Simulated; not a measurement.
# Monolayer ScCl: surface electronic structure, part 4 of 4

Wanted: the bands by layer, the work function or ionisation potential, and valence spectra of monolayer ScCl.

DFT, PBEsol, plane-wave PAW, default files, scalar-relativistic.

So far, work function, upper face (eV): step 2 (relaxing the atoms) 4.52; step 3 (bands by layer) 4.50; step 4 (before relaxation) 4.67.

**5. Constant-energy maps**

Analysers record intensity over the zone at fixed energy, so the same weights are taken on a square grid of wave vectors.

Input file input.yaml:

```yaml
crystal:
  lattice:
    - [3.4079941362, 0.0, 0.0]
    - [-1.7039970681, 2.9514094979, 0.0]
    - [0.0, 0.0, 20.801412]
  atoms:
    - { symbol: Cl, position: [0.3333333333, 0.6666666667, 0.6373026022] }
    - { symbol: Sc, position: [0.0, 0.0, 0.5602615505] }
    - { symbol: Sc, position: [0.6666666667, 0.3333333333, 0.4397384495] }
    - { symbol: Cl, position: [0.3333333333, 0.6666666667, 0.3626973978] }
kpoints:
  mp_grid: { grid: [12, 12, 1] }
scf:
  occupations: { method: fermi_dirac, width: 0.02 }
  n_extra_bands: 8
hamiltonian:
  xc: pbesol
  pseudopotentials: { kind: paw }
output:
  forces: true
  write_potential: true
  volumetric_format: []
  eigenstates:
    kpoints:
      - [0.2975931, -0.2570988, 0.0]
      - [0.385394, -0.3009992, 0.0]
      - [0.4731949, -0.3448996, 0.0]
      - [-0.4390043, -0.3888, 0.0]
      - [-0.3512034, -0.4327005, 0.0]
      - [-0.2634026, -0.4766009, 0.0]
      # [... 73 more points ...]
      - [-0.0878009, 0.0439004, 0.0]
      - [0.0, 0.0, 0.0]
    e_range: [-3.0, 1.5]
    unfold:
      supercell_matrix: [[1, 0, 0], [0, 1, 0], [0, 0, 1]]
      layers:
        axis: 3
        edges: [0.168258, 0.430276, 0.569724, 0.570205, 0.831742]
```

On the command line:

```console
dft run input.yaml --threads 2 --pin off --max-ram 4096MiB --backend cpu --events-out ev --progress --plain --runs-dir out
```

Numbers of over 12 decimals in the logs are rounded to 6 here.

The log of the run:

```text
[...]
Crystal: 4 atoms, lattice volume = 209.229 Å³
Basis set: ecut = 420 eV, 4089 PW (Γ), exchange–correlation on 48×48×288 points (8 copies of the dense FFT grid, shifted against one another)
Bands: 26, of which v1, the nominal top of the filled ones, is band 18 counted from 1 (17 counted from 0)
Symmetry: 12 space group operations
[...]
k-points: 19 of 144
[...]
SCF iter   1: F=—  HF=-6350.067918 eV  |F-HF|=—  |Δ(HF+E_count)|=         —  Δρ=2.87e-3  dr2=2.03e-2  ethr=1.77e-3  ⟨swp⟩=6.8  Hψ=2417  notcnv=0
[...]
SCF iter   9: F=-6350.065507 eV  HF=-6350.065507 eV  |F-HF|=2.05e-7  |Δ(HF+E_count)|=   9.41e-7  Δρ=3.14e-6  dr2=1.06e-8  ethr=2.78e-10  ⟨swp⟩=14.9  Hψ=3511  notcnv=0
SCF 1 converged in 9 iterations: F = -6350.065507 eV  dr2 = 1.06e-8
[...]
SCF converged after 9 iterations
Free energy (F): -6350.065507 eV
[...]
Internal energy: -6350.049093 eV  (E = F + TS)
E sigma→0 (E₀):  -6350.057300 eV
Entropy (-TS):   -0.016414 eV (-4.104 meV/atom)
Fermi energy:    0.770481 eV
[...]
--- Forces (eV/Å), atoms counted from 1 ---
  atom   1  Cl     0.00000000     0.00000000     0.07227239
  atom   2  Sc    -0.00000000    -0.00000000     0.04727074
  atom   3  Sc     0.00000000     0.00000000    -0.04727074
  atom   4  Cl     0.00000000    -0.00000000    -0.07227239
  max |Σ_I F_I| component: 2.08e-17 eV/Å
--- Band table (eV; the first three rows and the last of 19) ---
  k-point 0: bands = [... 14 lower, -3.0059, -3.0059, -1.1546, 0.8347, 2.2846, 2.2846, 2.3739, 2.8296, ... 4 higher]
  k-point 1: bands = [... 14 lower, -3.0762, -3.0447, -1.0584, 0.8421, 2.1096, 2.3049, 2.4286, 2.7889, ... 4 higher]
  k-point 2: bands = [... 14 lower, -3.1810, -3.1505, -0.8827, 0.8266, 1.7430, 2.4005, 2.4053, 2.8292, ... 4 higher]
  k-point 18: bands = [... 14 lower, -4.1477, -4.1082, 0.3946, 0.7317, 0.7317, 3.0460, 3.0460, 3.2798, ... 4 higher]
```

Wall time 10 s (2 threads of Arm Neoverse V2, shared host); peak memory 0.51 GiB; 20 s of CPU time.

This step gave:

| Quantity | Value |
| --- | --- |
| free energy | -6350.0655 eV |
| energy at zero smearing | -6350.0573 eV |
| smearing term TS | 0.01641 eV |
| Fermi energy | 0.7705 eV |
| work function, upper face | 4.503 eV |
| work function, lower face | 4.503 eV |

A(k, E = -0.30 eV), top over kx and ky. Zero: Fermi level; centre [0, 0, 0]; axes [1, 0, 0], [0, 1, 0].

Values in eV⁻¹, 12 rows by 16 columns, each cell a mean:
```
0.042 0.062 0.088 0.128 0.126 0.083 0.104 0.169 0.169 0.104 0.083 0.126 0.128 0.088 0.062 0.042
0.035 0.045 0.059 0.118 0.189 0.126 0.153 0.259 0.259 0.153 0.126 0.189 0.118 0.059 0.045 0.035
0.049 0.088 0.134 0.150 0.098 0.062 0.076 0.117 0.117 0.076 0.062 0.098 0.150 0.134 0.088 0.049
0.068 0.167 0.284 0.224 0.088 0.046 0.039 0.042 0.042 0.039 0.046 0.088 0.224 0.284 0.167 0.068
0.067 0.148 0.202 0.150 0.072 0.039 0.029 0.026 0.026 0.029 0.039 0.072 0.150 0.202 0.148 0.067
0.145 0.157 0.071 0.052 0.040 0.029 0.024 0.024 0.024 0.024 0.029 0.040 0.052 0.071 0.157 0.145
0.145 0.157 0.071 0.052 0.040 0.029 0.024 0.024 0.024 0.024 0.029 0.040 0.052 0.071 0.157 0.145
0.067 0.148 0.202 0.150 0.072 0.039 0.029 0.026 0.026 0.029 0.039 0.072 0.150 0.202 0.148 0.067
0.068 0.167 0.284 0.224 0.088 0.046 0.039 0.042 0.042 0.039 0.046 0.088 0.224 0.284 0.167 0.068
0.049 0.088 0.134 0.150 0.098 0.062 0.076 0.117 0.117 0.076 0.062 0.098 0.150 0.134 0.088 0.049
0.035 0.045 0.059 0.118 0.189 0.126 0.153 0.259 0.259 0.153 0.126 0.189 0.118 0.059 0.045 0.035
0.042 0.062 0.088 0.128 0.126 0.083 0.104 0.169 0.169 0.104 0.083 0.126 0.128 0.088 0.062 0.042
```
Columns: kx (Å⁻¹) from -1.29 to 1.29; rows upwards: ky (Å⁻¹) from -1.29 to 1.29.

A(k, E = -0.80 eV), top over kx and ky. Zero: Fermi level; centre [0, 0, 0]; axes [1, 0, 0], [0, 1, 0].

Ten even steps from '_' (0.006 eV⁻¹) to '@' (0.581 eV⁻¹):
```
____##______@@--..--@@______##____
____@@______________________@@____
____@@__________..__________@@____
____**____..%%..__..%%..____**____
__....__==..__________..==__....__
__++__::__________________::__++__
--____##__________________##____--
______..__________________..______
______..__________________..______
______..__________________..______
--____##__________________##____--
__++__::__________________::__++__
__....__==..__________..==__....__
____**____..%%..__..%%..____**____
____@@__________..__________@@____
____@@______________________@@____
____##______@@--..--@@______##____
```
Columns: kx (Å⁻¹) from -1.29 to 1.29; rows upwards: ky (Å⁻¹) from -1.29 to 1.29.

In the map at -0.30 eV the intensity peaks 1.13 Å⁻¹ from the map's centre (the map runs past the first zone), and 39 % of the points pass 30 % of that peak; the grid step of 0.16 Å⁻¹ is coarse against sharp contours.

**6. Outcome**

```json
{
 "work function": "4.50 eV",
 "Sc 3d centre of the filled part above −10 eV, from the plotted curve, layer 3": "-1.85 eV"
}
```

In words: The Fermi level of monolayer ScCl lies 4.50 eV below the vacuum. At 1486.7 eV the valence spectrum has its highest listed peak within 13 eV at 5.0 eV (Cl 3p), and the deeper Sc 3p line at 28.1 eV is higher still (without the spin–orbit splitting that a measurement shows). The shell named is the one with most of the intensity, cross sections included, not always the one with most states there. In the main run, from 1486.7 eV towards hard X-rays the Cl 3s share grows by 26 points, as its cross section falls more slowly with photon energy than those of the shells it gains on. With the starting cell and positions, the work function moves from 4.50 to 4.67 eV. Runs of this task that aren't shown: a run on the same cell and settings as one shown. Small or evenly spaced maxima in the DOS and spectra can be ripples of the k-mesh.

[Logs are printed without paths, hosts, clocks, repeated set-up lines and the standing remarks that a program may print on its own settings, such as how far it seeks lower states.]

[Hosts, paths, dates, database ids (printed as entryN), source tags and the programs' standing remarks are cut or masked in the printed files.]

[Maps of the electrostatic potential energy from the program leave out the sawtooth potential of an applied field or a dipole correction, so their vacuum need not be flat; work functions include it.]
